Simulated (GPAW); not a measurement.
# LiH: plasmons and their dispersion

What would EELS show for LiH at finite q? The cell comes from an older database entry, whose edges can differ from later determinations, mostly by under a per cent.

Calculated with GPAW 26.7.0; DFT, LDA, plane-wave PAW (GPAW data sets), scalar-relativistic, RPA, finite momentum transfer.

The database entry behind the starting cell differs from later determinations by our own check (the deuteride, about 0.2 % short), so it need not match the best structure at ambient conditions.

## (1) The structure

Symmetry: Fm-3m, No. 225, cubic system. Conventional cell: a = 4.074 Å, b = 4.074 Å, c = 4.074 Å, α = 90.00°, β = 90.00°, γ = 90.00°. Nearest to Li lie 6 H at 2.04 Å. H has 6 Li at 2.04 Å nearest. Farther neighbours are not listed.

## (2) Ground state

First the ground state: is it a metal or has it a gap?

This step: DFT, LDA, plane-wave PAW (GPAW data sets), scalar-relativistic, ground state (GPAW 26.7.0).

Input file gs.py:

```python
from ase import Atoms
from ase.dft.bandgap import bandgap
from gpaw import GPAW, PW, FermiDirac

atoms = Atoms(['Li', 'H'],
              cell=[[0.000000000000, 2.036750000000, 2.036750000000],
                    [2.036750000000, 0.000000000000, 2.036750000000],
                    [2.036750000000, 2.036750000000, 0.000000000000]],
              scaled_positions=[[0.000000000000, 0.000000000000, 0.000000000000],
                                [0.500000000000, 0.500000000000, 0.500000000000]],
              pbc=[True, True, True])
atoms.calc = GPAW(mode=PW(450), xc='LDA', kpts={'size': (9, 9, 9), 'gamma': True},
                  occupations=FermiDirac(0.05), maxiter=150, txt='gs.txt')
print('energy (eV)', atoms.get_potential_energy())
print('Fermi level (eV)', atoms.calc.get_fermi_level())
print('valence electrons', atoms.calc.get_number_of_electrons())
print('gap (eV)', bandgap(atoms.calc, output=None)[0])
print('direct gap (eV)', bandgap(atoms.calc, direct=True, output=None)[0])
atoms.calc.write('gs.gpw')
```

Started as:

```sh
OMP_NUM_THREADS=1 python gs.py
```

Numbers of over 12 decimals in the logs are rounded to 6 here.

The log of the run:

```text
__  _  _
 | _ |_)|_||  |
 |__||  | ||/\| - 26.7.0

Versions:
  Python: 3.12.14
  ASE:    3.29.0
  Numpy:  2.5.5
  Scipy:  1.18.1
  Libxc:  7.0.0

Input parameters:
  mode=PW(ecut=450.000000),
  kpts=MonkhorstPack(size=(9, 9, 9), gamma=True),
  maxiter=150,
  occupations=Occupations(name='fermi-dirac', width=0.05, fixmagmom=False),
  xc=XC(name='LDA')

Diagonalizing LCAO Hamiltonian
Converting LCAO to pw mode

[...]
|          1 |        15.125 |     0.000 |
|          2 |        16.620 |     0.000 |
|          3 |        16.620 |     0.000 |
|          4 |        16.620 |     0.000 |

Gap: 2.919 eV
Transition (v -> c):
  (s=0, k=29, n=0, [0.44, 0.44, -0.11]) -> (s=0, k=29, n=1, [0.44, 0.44, -0.11])
No difference between direct/indirect transitions

--- standard output ---
energy (eV) -6.419152
Fermi level (eV) 0.539288
valence electrons 2.0
gap (eV) 2.918592
direct gap (eV) 2.918592
[key lines of the parts left out:]
Converged in 7 steps
Free energy:      -6.419152
dipole moment: (-2.348741, -2.348741, -2.348741)  # |e|*Ang
```

The job ended after 2 s (1 thread of Arm Neoverse V2, shared host; peak memory 0.11 GiB).

This step gave:

| Property | Result |
| --- | --- |
| energy | -6.419 eV |
| Fermi energy | 0.5393 eV |
| gap on the k-mesh | 2.919 eV |
| direct gap on the mesh | 2.919 eV |
| electrons | 2 |

There is a gap, 2.92 eV on this mesh (points off the mesh can give less).

## (3) Bands for the response

At the fixed density, many empty bands are solved on the mesh of the response, since the spectrum sums over them.

This step: DFT, LDA, plane-wave PAW (GPAW data sets), scalar-relativistic, bands at fixed density (GPAW 26.7.0).

Input file nscf.py:

```python
from ase.dft.bandgap import bandgap
from gpaw import GPAW, FermiDirac

calc = GPAW('gs.gpw').fixed_density(kpts={'size': (16, 16, 16), 'gamma': True}, nbands=19, convergence={'bands': 13},
                                    occupations=FermiDirac(0.001), txt='nscf.txt')
print('gap (eV)', bandgap(calc, output=None)[0])
print('direct gap (eV)', bandgap(calc, direct=True, output=None)[0])
print('top band over the Fermi level (eV)', min(calc.get_eigenvalues(kpt=k)[12] for k in range(len(calc.get_ibz_k_points()))) - calc.get_fermi_level())
calc.write('full.gpw', mode='all')
```

Started as:

```sh
OMP_NUM_THREADS=1 python nscf.py
```

The log of the run:

```text
Diagonalizing LCAO Hamiltonian
Converting LCAO to pw mode
convergence criteria:
- Maximum integral of absolute [eigenst]ate change: 4e-08 eV^2 / valence electron
maximum number of iterations: 150

SCF iterations
|iter     |      energy | eigst |  dens |
|iter:   1||             | +3.71 |       |
|iter:   2||             | +1.77 |       |
|iter:   3||             | -1.09 |       |
|iter:   4||             | -3.10 |       |
|iter:   5||             | -5.42 |       |
|iter:   6||             | -6.85 |       |
|iter:   7||             | -7.75c|       |
SCF steps: 7
  __  _  _
 | _ |_)|_||  |
 |__||  | ||/\| - 26.7.0

Versions:
  Python: 3.12.14
  ASE:    3.29.0
  Numpy:  2.5.5
  Scipy:  1.18.1
  Libxc:  7.0.0

Input parameters:
  mode=PW(ecut=450.000000),
  convergence={'bands': 13},
  gpts=array([15, 15, 15]),
  kpts=MonkhorstPack(size=(16, 16, 16), gamma=True),
  maxiter=150,
  nbands=19,
  occupations=Occupations(name='fermi-dirac', width=0.001, fixmagmom=False),
  parallel={},
  xc=XC(name='LDA')

--- standard output ---
gap (eV) 2.626164
direct gap (eV) 2.626164
top band over the Fermi level (eV) 29.304787
```

Run time: 11 s. Hardware: 1 thread; peak memory 0.14 GiB.

This step gave:

| Item | Value |
| --- | --- |
| gap on the k-mesh | 2.626 eV |
| direct gap on the mesh | 2.626 eV |

## (4) Loss at finite momentum

The inverse dielectric function at finite momentum is what electrons and inelastic X-rays measure.

This step: DFT, LDA, plane-wave PAW (GPAW data sets), scalar-relativistic, RPA, finite momentum transfer (GPAW 26.7.0).

Input file eels.py:

```python
import numpy as np
from gpaw.response.df import DielectricFunction

df = DielectricFunction('full.gpw', frequencies={'type': 'nonlinear', 'domega0': 0.03, 'omega2': 8},
                        ecut=80,
                        eta=0.15,
                        nbands=13,
                        txt='df.txt')
for i, q_c in enumerate([[0.0000000000, 0.0625000000, 0.0000000000], [0.0000000000, 0.1250000000, 0.0000000000], [0.0000000000, 0.1875000000, 0.0000000000], [0.0000000000, 0.3750000000, 0.0000000000], [0.0000000000, 0.5000000000, 0.0000000000]]):
    df.get_eels_spectrum(xc='RPA', q_c=np.array(q_c), filename=f'eels_{i}.csv')
```

Started as:

```sh
OMP_NUM_THREADS=1 python eels.py
```

The log of the run:

```text
Using integrator: PointIntegrator
NonLinearFrequencyDescriptor(from 0.000 to 52.232 eV, 471 points)
Nonperiodic BCs:  [False False False]
Using integrator: PointIntegrator
NonLinearFrequencyDescriptor(from 0.000 to 52.232 eV, 471 points)
Nonperiodic BCs:  [False False False]

Calculating chi0 body with:
    Ground state adapter containing:
    Number of spins: 1
    Number of kpoints: 4096
    Number of irreducible kpoints: 145
    Number of completely occupied states: 1
    Number of partially occupied states: 1

    Linear response parametrization:
    q_c: [0.0, 0.0625, 0.0]
    Number of frequency points: 471
    Planewave cutoff: 80.0
    Number of bands: 13
    Number of planewaves: 27
    Broadening (eta): 0.15

Integrating chi0 body.

Symmetries of q_c:
    Direct symmetries (Uq -> q): 6
    Indirect symmetries (TUq -> q): 0
In total 6 allowed symmetries.

816 groups of equivalent kpoints. 80.078125% reduction.

Integral kind: spectral function
```

Elapsed: 12 s, on 1 thread; peak memory 0.17 GiB.

This step gave:

| Property | Result |
| --- | --- |
| centre of weight of the strongest loss peak in the window | 15.19 eV |

The momentum lies along (0.58, -0.58, 0.58); shown as far as the bands summed reach, 29 eV. Table of loss function −Im 1/ε(q,E) by energy loss; read off at these points:

| energy loss (eV) | q = 0.17 Å⁻¹ | q = 0.33 Å⁻¹ | q = 0.50 Å⁻¹ | q = 1.00 Å⁻¹ | q = 1.34 Å⁻¹ |
| --- | --- | --- | --- | --- | --- |
| 0.0 | 0 | 0 | 0 | 0 | 0 |
| 1.0 | 0.00242 | 0.00208 | 0.00175 | 0.00109 | 8.3e-4 |
| 2.0 | 0.00650 | 0.00511 | 0.00403 | 0.00236 | 0.00179 |
| 3.0 | 0.0556 | 0.0174 | 0.00881 | 0.00418 | 0.00315 |
| 4.0 | 0.118 | 0.110 | 0.0726 | 0.00786 | 0.00588 |
| 5.0 | 0.141 | 0.156 | 0.154 | 0.0369 | 0.0243 |
| 6.0 | 0.181 | 0.158 | 0.161 | 0.177 | 0.120 |
| 7.0 | 0.189 | 0.194 | 0.183 | 0.192 | 0.204 |
| 8.0 | 0.234 | 0.237 | 0.223 | 0.199 | 0.184 |
| 9.0 | 0.388 | 0.388 | 0.343 | 0.217 | 0.212 |
| 10.0 | 0.692 | 0.653 | 0.529 | 0.300 | 0.242 |
| 11.0 | 0.890 | 0.838 | 0.793 | 0.476 | 0.326 |
| 12.0 | 0.950 | 0.939 | 0.815 | 0.566 | 0.368 |
| 13.0 | 1.25 | 1.18 | 1.07 | 0.513 | 0.336 |
| 14.0 | 1.66 | 1.58 | 1.40 | 0.742 | 0.449 |
| 15.0 | 2.31 | 2.27 | 2.00 | 1.02 | 0.567 |
| 15.1 | 2.20 | 2.33 | 2.10 | 1.05 | 0.587 |
| 16.0 | 2.21 | 2.11 | 2.14 | 1.56 | 0.915 |
| 17.0 | 1.43 | 1.43 | 1.69 | 1.63 | 1.15 |
| 17.5 | 1.14 | 1.27 | 1.23 | 1.77 | 1.08 |
| 18.0 | 1.00 | 0.978 | 1.16 | 1.16 | 0.941 |
| 19.0 | 0.642 | 0.618 | 0.736 | 0.859 | 0.703 |
| 20.0 | 0.356 | 0.364 | 0.499 | 0.856 | 0.677 |
| 21.0 | 0.248 | 0.263 | 0.293 | 0.543 | 0.679 |
| 22.0 | 0.221 | 0.247 | 0.251 | 0.390 | 0.560 |
| 23.0 | 0.138 | 0.143 | 0.164 | 0.329 | 0.525 |
| 24.0 | 0.123 | 0.126 | 0.151 | 0.353 | 0.548 |
| 25.0 | 0.111 | 0.116 | 0.158 | 0.298 | 0.447 |
| 26.0 | 0.105 | 0.112 | 0.135 | 0.227 | 0.371 |
| 27.0 | 0.108 | 0.105 | 0.126 | 0.175 | 0.310 |
| 28.0 | 0.0980 | 0.101 | 0.112 | 0.150 | 0.196 |
| 29.0 | 0.0774 | 0.0776 | 0.0860 | 0.111 | 0.172 |

The loss function −Im 1/ε(q,E) (q = 0.17 Å⁻¹) has its highest peak at 15.0 eV.

## (5) Loss with ALDA

The adiabatic LDA kernel adds short-range exchange and correlation to the response; in crystals it binds no excitons.

This step: DFT, LDA, plane-wave PAW (GPAW data sets), scalar-relativistic, linear-response TDDFT with the ALDA kernel, finite momentum transfer (GPAW 26.7.0).

Input file eels.py:

```python
import numpy as np
from gpaw.response.df import DielectricFunction

df = DielectricFunction('full.gpw', frequencies={'type': 'nonlinear', 'domega0': 0.03, 'omega2': 8},
                        ecut=80,
                        eta=0.15,
                        nbands=13,
                        txt='df.txt')
for i, q_c in enumerate([[0.0000000000, 0.2500000000, 0.0000000000], [0.0000000000, 0.5000000000, 0.0000000000]]):
    df.get_eels_spectrum(xc='ALDA', q_c=np.array(q_c), filename=f'eels_{i}.csv')
```

Started as:

```sh
OMP_NUM_THREADS=1 python eels.py
```

The log of the run:

```text
Using integrator: PointIntegrator
NonLinearFrequencyDescriptor(from 0.000 to 52.232 eV, 471 points)
Nonperiodic BCs:  [False False False]
Using integrator: PointIntegrator
NonLinearFrequencyDescriptor(from 0.000 to 52.232 eV, 471 points)
Nonperiodic BCs:  [False False False]

Calculating chi0 body with:
    Ground state adapter containing:
    Number of spins: 1
    Number of kpoints: 4096
    Number of irreducible kpoints: 145
    Number of completely occupied states: 1
    Number of partially occupied states: 1

    Linear response parametrization:
    q_c: [0.0, 0.25, 0.0]
    Number of frequency points: 471
    Planewave cutoff: 80.0
    Number of bands: 13
    Number of planewaves: 27
    Broadening (eta): 0.15

Integrating chi0 body.

Symmetries of q_c:
    Direct symmetries (Uq -> q): 6
    Indirect symmetries (TUq -> q): 0
In total 6 allowed symmetries.

816 groups of equivalent kpoints. 80.078125% reduction.

Integral kind: spectral function
```

The job ended after 5.1 s (1 thread; peak memory 0.18 GiB).

Read-outs, printed or worked out from the files:

- centre of weight of the strongest loss peak in the window: 15.57 eV

The loss function −Im 1/ε(q,E) has structure finer than the step of the table below, so its rows give means over 1 eV, whole bins alone (the curve runs from 0 to 29.3 eV). Peaks (eV: height): q = 0.67 Å⁻¹ 15.7: 2.32; q = 1.34 Å⁻¹ 11.3: 0.592, 16.5: 1.62.

The momentum lies along (0.58, -0.58, 0.58); shown as far as the bands summed reach, 29 eV. Table of loss function −Im 1/ε(q,E) by energy loss; means over each step:

| energy loss (eV) | q = 0.67 Å⁻¹ | q = 1.34 Å⁻¹ |
| --- | --- | --- |
| 1 | 0.00161 | 0.00106 |
| 2 | 0.00359 | 0.00231 |
| 3 | 0.00697 | 0.00414 |
| 4 | 0.0273 | 0.00830 |
| 5 | 0.137 | 0.0402 |
| 6 | 0.198 | 0.156 |
| 7 | 0.192 | 0.233 |
| 8 | 0.220 | 0.245 |
| 9 | 0.319 | 0.278 |
| 10 | 0.487 | 0.363 |
| 11 | 0.753 | 0.471 |
| 12 | 0.765 | 0.461 |
| 13 | 1.01 | 0.412 |
| 14 | 1.54 | 0.656 |
| 15 | 2.16 | 0.944 |
| 16 | 2.22 | 1.30 |
| 17 | 1.62 | 1.23 |
| 18 | 1.05 | 0.936 |
| 19 | 0.689 | 0.722 |
| 20 | 0.413 | 0.634 |
| 21 | 0.312 | 0.522 |
| 22 | 0.239 | 0.508 |
| 23 | 0.178 | 0.492 |
| 24 | 0.170 | 0.476 |
| 25 | 0.163 | 0.373 |
| 26 | 0.139 | 0.312 |
| 27 | 0.114 | 0.263 |
| 28 | 0.0911 | 0.178 |

## (6) Summary of results

* centre of weight of the strongest loss peak in the window (loss at finite momentum, q = 0.17 per Å): 15.2 eV
* centre of weight of the strongest loss peak in the window (loss with ALDA, q = 0.67 per Å): 15.6 eV

What this shows: At q = 0.17 Å⁻¹ the loss function has distinct maxima near 14.9 eV and 15.6 eV. Loss at finite momentum: the centre of weight of the main loss peak, taken over the points above half height, moves from 15.2 eV at q = 0.17 Å⁻¹ to 17.4 eV at 1.34 Å⁻¹. Heights and fine structure depend on the k-mesh and the broadening typed. The window ends at 29 eV, and stronger loss can lie above it. Excitons are missing, and the LDA gap sets the onset of loss too low as a rule.

[Machine, clock and banner lines and Python warnings are left out of the logs.]

[Logs are printed without paths, hosts, clocks, repeated set-up lines and the standing remarks that a program may print on its own settings, such as how far it seeks lower states.]

[Hosts, paths, dates, database ids (printed as entryN), source tags and the programs' standing remarks are cut or masked in the printed files.]
